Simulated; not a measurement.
# SnS2 (Berndtite-2T): convergence and level of theory in optics, part 2 of 2

Settings are changed, step by step, from a base run on SnS2 (Berndtite-2T). The cell comes from an older database entry, whose edges can differ from later determinations, mostly by under a per cent.

DFT, PBE, plane-wave PAW, default files, scalar-relativistic, independent-particle optical response without local fields.

So far, electronic dielectric constant ε∞, mean over x, y and z (by symmetry where fewer were run): step 2 (spectrum) 8.78.

The database entry behind the starting cell differs from later determinations by our own check (c about 0.5 % short), so it need not match the best structure at ambient conditions.

In doubt: masses and optical values from hybrid runs of this build are listed as unsure, which bears on optical spectra.

### Step 6. Spin-orbit coupling

Does spin-orbit coupling matter here? It needs spinor wave functions, so it costs several times more.

This step: DFT, PBE, plane-wave PAW, default files, with spin-orbit coupling, independent-particle optical response without local fields.

The input, input.yaml:

```yaml
crystal:
  lattice:
    - [3.639, 0.0, 0.0]
    - [-1.8195, 3.1514664444, 0.0]
    - [0.0, 0.0, 5.868]
  atoms:
    - { symbol: Sn, position: [0.0, 0.0, 0.0] }
    - { symbol: S, position: [0.6666666667, 0.3333333333, 0.75] }
    - { symbol: S, position: [0.3333333333, 0.6666666667, 0.25] }
kpoints:
  mp_grid: { grid: [7, 7, 4] }
scf:
  occupations: { method: fixed }
hamiltonian:
  xc: pbe
  pseudopotentials: { kind: paw_fr }
magnetization:
  noncollinear: true
  spin_orbit: true
output:
  optics:
    e_range: [0, 20]
    de: 0.05
    sigma: 0.1
    nscf_kmesh: { grid: [9, 9, 5] }
    bands: { spectra_wanted_up_to: 20 }
```

Launch:

```sh
$ dft run input.yaml --threads 4 --pin off --max-ram 8192MiB --backend cpu --events-out ev --progress --plain --runs-dir out
```

Numbers of over 12 decimals in the logs are rounded to 6 here.

The program printed:

```text
[...]
Crystal: 3 atoms, lattice volume = 67.295 Å³
Basis set: ecut = 420 eV, 1315 PW (Γ)
Bands: 34, of which v1, the nominal top of the filled ones, is band 26 counted from 1 (25 counted from 0)
[...]
k-points: 28 of 196
[...]
SCF 1 converged in 11 iterations: F = -7831.545904 eV  dr2 = 6.34e-12
[...]
SCF converged after 11 iterations
Magnetization: |M| = 0.0000 μB,  M = (+0.0000, +0.0000, +0.0000) μB
[...]
Free energy (F): -7831.545904 eV
[...]
Fermi energy:    6.658183 eV
[...]
(head of the table of spectra)
# eps_inf(xx yy zz) = 8.986292 8.986292 8.400669
# eps_inf_bands = all
# eps_inf_summed_bands(xx yy zz) = 8.936963 8.936963 8.350105
# eps_inf_completed(xx yy zz) = 8.986292 8.986292 8.400669
# k_sum = mesh_cells
# eps2_relative_error = 0.0006
# eps_inf_relative_error = 0.0037
# f_sum_n_eff(xx yy zz) = 19.012633 19.012633 18.877184 of n_electrons = 26.000000
# f_sum_n_eff_momentum_only(xx yy zz) = 18.633696 18.633696 18.600644
# n_bands = 92
# n_bands_set_by = photon_energy
# valid_up_to_ev = 28.656608
# evaluated_top_ev = 52.550000
# all_electron_strengths = true
# band_completion = completed
# lanczos_steps = 8
# wanted_up_to_ev = 20.000000
# change_inside_cells = 0.0010 (estimated)
```

Wall time 8.6 min (4 threads of Arm Neoverse V1, shared host); peak memory 2.1 GiB; 34 min of CPU time.

Read-outs, printed or worked out from the files:

| Property | Result |
| --- | --- |
| electronic dielectric constant ε∞, mean over x, y and z (by symmetry where fewer were run) | 8.791 |
| absorption onset, first axis (α over 10⁴ cm⁻¹, or the direct gap if that lies higher) | 1.939 eV |
| main peak of Im epsilon, first axis | 5.441 eV |
| photocurrent from vertical transitions in a film 500 nm thick on a perfect mirror (two passes), AM1.5G, no front reflection, all carriers collected | 15.52 mA/cm² |
| least direct gap on the mesh | 1.939 eV |
| bands summed | 92 |
| spectra valid up to | 28.66 eV |
| program's estimate of the k-sum error in Im epsilon | 0.06 % |
| electrons in the f-sum | 19.01 |

The Im ε, E ∥ x or y has structure finer than the step of the table below, so its rows give means over 1 eV, whole bins alone (the curve runs from 0 to 20 eV). Peaks (eV: height): base run 4.3: 16.0, 5.5: 16.7, 6.3: 11.1, 8.9: 6.45; spin-orbit coupling 4.3: 16.0, 5.5: 16.4, 6.3: 11.1, 8.8: 6.37.

The runs together, line E ∥ x or y. The Im ε, E ∥ x or y by photon energy; means over each step:

```
photon energy (eV)  base run  spin-orbit coupling
                 1         0                    0
                 2     0.834                0.838
                 3      4.30                 4.33
                 4      12.0                 12.1
                 5      14.1                 14.5
                 6      11.8                 11.5
                 7      6.55                 6.47
                 8      3.61                 3.65
                 9      4.80                 4.78
                10      2.81                 2.82
                11      1.88                 1.89
                12      1.30                 1.30
                13      1.05                 1.06
                14     0.843                0.846
                15     0.529                0.530
                16     0.375                0.376
                17     0.318                0.319
                18     0.252                0.252
                19     0.195                0.195
```

ε∞ hardly moves (8.782 to 8.791), the least direct gap stays at 1.94 eV, the onset stays at 1.94 eV and the main peak goes from 5.53 to 5.44 eV, at 10 times the base run's time.

### Step 7. The ladder

Times are for 4 threads of Arm Neoverse V1, shared host. The runs compared:

```
no.                                                        run  electronic dielectric constant ε∞, mean over x, y and z (by symmetry where fewer were run)  least direct gap on the mesh (eV)     time  memory (GiB)
  1                                                   spectrum                                                                                       8.782                              1.936     50 s          0.97
  2  base functional on a coarse mesh, 7×7×4 (k not converged)                                                                                       8.888                              1.928    1.6 s          0.37
  3                             hybrid HSE06 (k not converged)                                                                                       6.776                              2.788  7.8 min           1.2
  4                                             functional LDA                                                                                       9.525                              1.721     50 s          0.96
  5                                        spin-orbit coupling                                                                                       8.791                              1.939  8.6 min           2.1
```

### Step 8. Summary of results

```yaml
electronic_dielectric_constant_eps_infinity_mean_over_x_y_and_z_by_symmetry_where_fewer_were_run_independent_particles: 8.78
absorption_onset_first_axis_alpha_over_1e4_cm_minus1_or_the_direct_gap_if_that_lies_higher: 1.94 eV
main_peak_of_im_epsilon_first_axis: 5.53 eV
photocurrent_from_vertical_transitions_in_a_film_500_nm_thick_on_a_perfect_mirror_two_passes_am1p5g_no_front_reflection_all_carriers_collected: 15.6 mA/cm²
```

In words: ε∞ moves most in “hybrid HSE06, against base functional on a coarse mesh, 7×7×4” (-24 %) and “functional LDA” (+8 %). It changes by under 1 % in “spin-orbit coupling”. Absorption passes 10⁴ cm⁻¹ from the direct gap on, 1.94 eV, inside the visible range. Across the runs of step 7 the electronic dielectric constant ε∞, mean over x, y and z (by symmetry where fewer were run) runs from 6.78 (hybrid HSE06 (k not converged)) to 9.53 (functional LDA), while the wall time spans a factor of 319. Excitons and phonon-assisted transitions are missing, and so are local fields; PBE gaps are as a rule too small, which pulls the onset down and ε∞ up. In the base run ε includes the program's bounded estimate of what the bands above those summed add. Spin-orbit coupling is left out of the base run although heavy atoms are present.

[Logs are printed without paths, hosts, clocks, repeated set-up lines and the standing remarks that a program may print on its own settings, such as how far it seeks lower states.]

[Hosts, paths, dates, database ids (printed as entryN), source tags and the programs' standing remarks are cut or masked in the printed files.]
